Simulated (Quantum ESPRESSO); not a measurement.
# PtTe2: valence-band photoemission, part 16 of 16

Aim: the valence spectrum of PtTe2 from He I to hard X-rays, and which orbitals make each feature.

From the literature, measured:
- Band energy, type-II Dirac point, binding energy below Fermi level: 0.8 eV (ARPES (earlier work); rounded literature ARPES value quoted in the introduction). Quoted in “Topological Type-II Dirac Fermions Approaching the Fermi Level in a Transition Metal Dichalcogenide NiTe2”, 2018, arxiv:1808.07610.
- Band energy, type-II Dirac point, depth below the Fermi level: 0.8 eV (observed value quoted from earlier work; Rounded literature value quoted in passing; depth is relative to the Fermi level, so it depends on the doping of the cited sample.). Quoted in “Defect-induced helicity dependent terahertz emission in Dirac semimetal PtTe2 thin films”, 2024, pmc:10960839.
- Band energy, new 3D Dirac-like dispersion, seen near kz of D, relative to Fermi level: -1.4 eV (ARPES; flux-grown single crystal; Dirac-like feature marked by arrow in ARPES map; energy belongs to a kz near the bulk Dirac point D). “New three-dimensional dispersion in the type-II Dirac semimetals PtTe2 and PdTe2 revealed through Angle Resolved Photoemission Spectroscopy”, 2024, arxiv:2312.15371.

Quantum ESPRESSO 7.5; DFT, PBE, plane waves, ultrasoft GBRV pseudopotentials, scalar-relativistic (the session's first sound run).

So far. Step 13 (With LDA: bands): Of the bands kept, 3 cross the Fermi level on this path. Step 14 (Other settings: self-consistent run: mixing_beta = 0.2 …): Against step 2 (now other mixing), the free energy stays within 0.05 meV an atom. The two runs end at the same energy.

The database entry behind the starting cell differs from later determinations by our own check (about 0.4 % short, ideal inner coordinate), so it need not match the best structure at ambient conditions.

## 17. Another try: self-consistent run

In this try the input is made faulty on purpose, to show what that does.

This step: DFT, PBE, plane waves, ultrasoft GBRV pseudopotentials, scalar-relativistic; changed: mixing_beta = 1.5 (Quantum ESPRESSO 7.5).

Contents of scf.in:

```
&control
  calculation = 'scf'
  prefix = 'pes'
  outdir = './tmp'
  pseudo_dir = './pp'
  tprnfor = .true.
  tstress = .true.
/
&system
  ibrav = 0
  nat = 3
  ntyp = 2
  ecutwfc = 40.0
  ecutrho = 200.0
  occupations = 'smearing'
  nbnd = 24
  smearing = 'fd'
  degauss = 0.00147
/
&electrons
  conv_thr = 1.8e-08
  mixing_beta = 1.5
  electron_maxstep = 50
  mixing_mode = 'plain'
  mixing_ndim = 1
/
ATOMIC_SPECIES
Pt 195.0840 pt_pbe_v1.4.uspp.F.UPF
Te 127.6000 te_pbe_v1.uspp.F.UPF
CELL_PARAMETERS angstrom
 4.010000000 0.000000000 0.000000000
 -2.005000000 3.472761869 0.000000000
 0.000000000 0.000000000 5.201000000
ATOMIC_POSITIONS crystal
Pt 0.000000000 0.000000000 0.000000000
Te 0.666666667 0.333333333 0.750000000
Te 0.333333333 0.666666667 0.250000000
K_POINTS automatic
6 6 6 0 0 0
```

On the command line:

```console
> OMP_NUM_THREADS=1 mpirun -n 4 pw.x -nk 4 -in scf.in > scf.out
```

The program printed:

```text
[banner, memory and clock lines left out]
Program PWSCF v.7.5 starts

          URL

     Message from routine setup:
     using ibrav=0 with symmetry is DISCOURAGED, use correct ibrav instead

     G-vector sticks info

     bravais-lattice index     =            0
     lattice parameter (alat)  =       7.5778  a.u.
     unit-cell volume          =     488.7681 (a.u.)^3
     number of atoms/cell      =            3
     number of atomic types    =            2
     number of electrons       =        28.00
     number of Kohn-Sham states=           24
     kinetic-energy cutoff     =      40.0000  Ry
     charge density cutoff     =     200.0000  Ry
     scf convergence threshold =      1.8E-08
     mixing beta               =       1.5000
     number of iterations used =            1  plain     mixing
     Exchange-correlation= SLA  PW   PBE  PBE
                           (   1   4   3   4   0   0   0)

     celldm(1)=   7.577802  celldm(2)=   0.000000  celldm(3)=   0.000000
     celldm(4)=   0.000000  celldm(5)=   0.000000  celldm(6)=   0.000000

     crystal axes: (cart. coord. in units of alat)
               a(1) = (   1.000000   0.000000   0.000000 )
               a(2) = (  -0.500000   0.866025   0.000000 )
               a(3) = (   0.000000   0.000000   1.297007 )

     reciprocal axes: (cart. coord. in units 2 pi/alat)
               b(1) = (  1.000000  0.577350 -0.000000 )
               b(2) = (  0.000000  1.154701  0.000000 )
               b(3) = (  0.000000 -0.000000  0.771006 )

     PseudoPot. # 1 for Pt read from file:
     ./pp/pt_pbe_v1.4.uspp.F.UPF
     Pseudo is Ultrasoft + core correction, Zval = 16.0
     Generated by new atomic code, or converted to UPF format
     Using radial grid of  985 points,  6 beta functions with:
                l(1) =   0
                l(2) =   0
                l(3) =   1
[...]
Q(r) pseudized with  8 coefficients,  rinner =    1.300   1.300   1.300
                                                       1.300   1.300

     PseudoPot. # 2 for Te read from file:
     ./pp/te_pbe_v1.uspp.F.UPF
     Pseudo is Ultrasoft + core correction, Zval =  6.0
     Generated by new atomic code, or converted to UPF format
     Using radial grid of  891 points,  5 beta functions with:
[...]
l(4) =   1
                l(5) =   2
     Q(r) pseudized with  6 coefficients,  rinner =    1.800   1.800   1.800
                                                       1.800   1.800

     atomic species   valence    mass     pseudopotential
     Pt               16.00   195.08400     Pt( 1.00)
     Te                6.00   127.60000     Te( 1.00)

     12 Sym. Ops., with inversion, found

   Cartesian axes

     site n.     atom                  positions (alat units)
         1        Pt     tau(   1) = (   0.0000000   0.0000000   0.0000000  )
         2        Te     tau(   2) = (   0.5000000   0.2886751   0.9727556  )
         3        Te     tau(   3) = (  -0.0000000   0.5773503   0.3242519  )

     number of k points=    34  Fermi-Dirac smearing, width (Ry)=  0.0015
                       cart. coord. in units 2pi/alat
        k(    1) = (   0.0000000   0.0000000   0.0000000), wk =   0.0092593
        k(    2) = (   0.0000000   0.0000000   0.1285009), wk =   0.0185185
        k(    3) = (   0.0000000   0.0000000   0.2570019), wk =   0.0185185
[...]
k(   33) = (  -0.1666667   0.4811252  -0.1285009), wk =   0.1111111
        k(   34) = (  -0.1666667   0.4811252  -0.2570019), wk =   0.1111111

     Dense  grid:    23349 G-vectors     FFT dimensions: (  36,  36,  45)

     Smooth grid:    16671 G-vectors     FFT dimensions: (  32,  32,  40)

     Initial potential from superposition of free atoms

     starting charge      27.4996, renormalised to      28.0000

     negative rho (up, down):  1.798E-01 0.000E+00
     Starting wfcs are   20 randomized atomic wfcs +    4 random wfcs

     per-process dynamical memory:    29.5 Mb

     Self-consistent Calculation

     iteration #  1     ecut=    40.00 Ry     beta= 1.50
     Davidson diagonalization with overlap
     ethr =  1.00E-02,  avg # of iterations =  6.0

     negative rho (up, down):  1.424E-01 0.000E+00

     total energy              =    -262.82987664 Ry
     estimated scf accuracy    <       1.87411295 Ry

     iteration #  2     ecut=    40.00 Ry     beta= 1.50
     Davidson diagonalization with overlap
     ethr =  6.69E-03,  avg # of iterations =  3.1

     negative rho (up, down):  1.608E-01 0.000E+00

     total energy              =    -260.38610588 Ry
     estimated scf accuracy    <      24.21980817 Ry

     iteration #  3     ecut=    40.00 Ry     beta= 1.50
     Davidson diagonalization with overlap
     ethr =  6.69E-03,  avg # of iterations =  2.4

[...]
total energy              =    -263.55055389 Ry
     estimated scf accuracy    <       0.73177507 Ry

[...]
iteration # 49     ecut=    40.00 Ry     beta= 1.50
     Davidson diagonalization with overlap
     ethr =  8.57E-07,  avg # of iterations =  4.5

     negative rho (up, down):  1.698E-01 0.000E+00

     total energy              =    -263.75684242 Ry
     estimated scf accuracy    <       0.00049422 Ry

     iteration # 50     ecut=    40.00 Ry     beta= 1.50
     Davidson diagonalization with overlap
     ethr =  8.57E-07,  avg # of iterations =  3.1

     negative rho (up, down):  1.701E-01 0.000E+00

     total energy              =    -263.75614425 Ry
     estimated scf accuracy    <       0.00402003 Ry

     End of self-consistent calculation

     convergence NOT achieved after  50 iterations: stopping

     XML data file, charge density

                                        0.00s GPU  (    1848 calls)
```

Wall time 40 s (4 MPI ranks of Arm Neoverse V1, shared host).

Residual by cycle:

cycle, log10 residual and a bar from the least value:
```
        1        1.4 #########################
        5        1.2 ########################
       10        2.1 ##############################
       14        1.8 ###########################
       19       -1.5 #####
       23       -2.2 
       28       -0.7 ###########
       32       -1.1 ########
       37       -1.6 ####
       41       -1.6 ####
       46       -1.1 ########
       50       -1.3 #######
```

The run stopped without converging, so none of its numbers is a property of the system.

After 50 cycles the residual stands at 0.055, against 0.018 at cycle 26 and a least value of 0.0033. The cap of 50 cycles in the input ended the loop.

The fault put into the input: mixing far too strong (mixing_beta = 1.5).

## 18. Summary of results

* least gap on the mesh and the path: under 0.05 eV or none
* strongest listed peak within 13 eV of the zero, at 1486.7 eV: 4.3 eV binding, mostly Pt 5d
* strongest listed peak within 13 eV of the zero, at 21.2 eV: 4.3 eV binding, mostly Pt 5d
* Pt 5d centre of the filled part: -4.51 eV (9.0 states an atom)
* PBE: no clear gap, highest Al Kα peak within 13 eV at 4.3 eV (Pt 5d)
* spin–orbit: no clear gap, highest Al Kα peak within 13 eV at 3.7 eV (Pt 5d)
* LDA: no clear gap, highest Al Kα peak within 13 eV at 4.3 eV (Pt 5d)
* other settings: no clear gap, highest Al Kα peak within 13 eV at 4.3 eV (Pt 5d)

PtTe2 is without a gap at the base level, and its valence spectrum changes with photon energy as the shells' cross sections do. At 21.2 eV the valence spectrum has its highest listed peaks within 10.8 eV at 3.7 eV (Pt 5d), 4.3 eV (Pt 5d) and 5.7 eV (Pt 5d). At 1486.7 eV the valence spectrum has its highest listed peaks within 13 eV at 3.7 eV (Pt 5d), 4.3 eV (Pt 5d) and 5.7 eV (Pt 5d). The shell named is the one with most of the intensity, cross sections included, not always the one with most states there. In the main run, from 1486.7 eV towards hard X-rays the Te 5s share grows by 12 points, as its cross section falls more slowly with photon energy than those of the shells it gains on. No difference from the measured values is worked out, since they weren't matched one to one with these outputs. At 21.2 eV the area is led by Pt 5d (76 %), at 9251.7 eV by Pt 5d (55 %). Kohn–Sham levels aren't quasiparticle energies, so peak positions are approximate. Each run has its own recipe for the spectra (widths, photon energies, in some runs the light), so peak heights and places can differ between runs for that reason too.

[Logs are printed without paths, hosts, clocks, repeated set-up lines and the standing remarks that a program may print on its own settings, such as how far it seeks lower states.]

[Hosts, paths, dates, database ids (printed as entryN), source tags and the programs' standing remarks are cut or masked in the printed files.]

[Maps of the electrostatic potential energy from the unnamed code leave out the sawtooth potential of an applied field or a dipole correction, so their vacuum need not be flat; work functions include it.]

[Peak lists hold at most the 14 tallest peaks of each spectrum; further lines can be left out.]
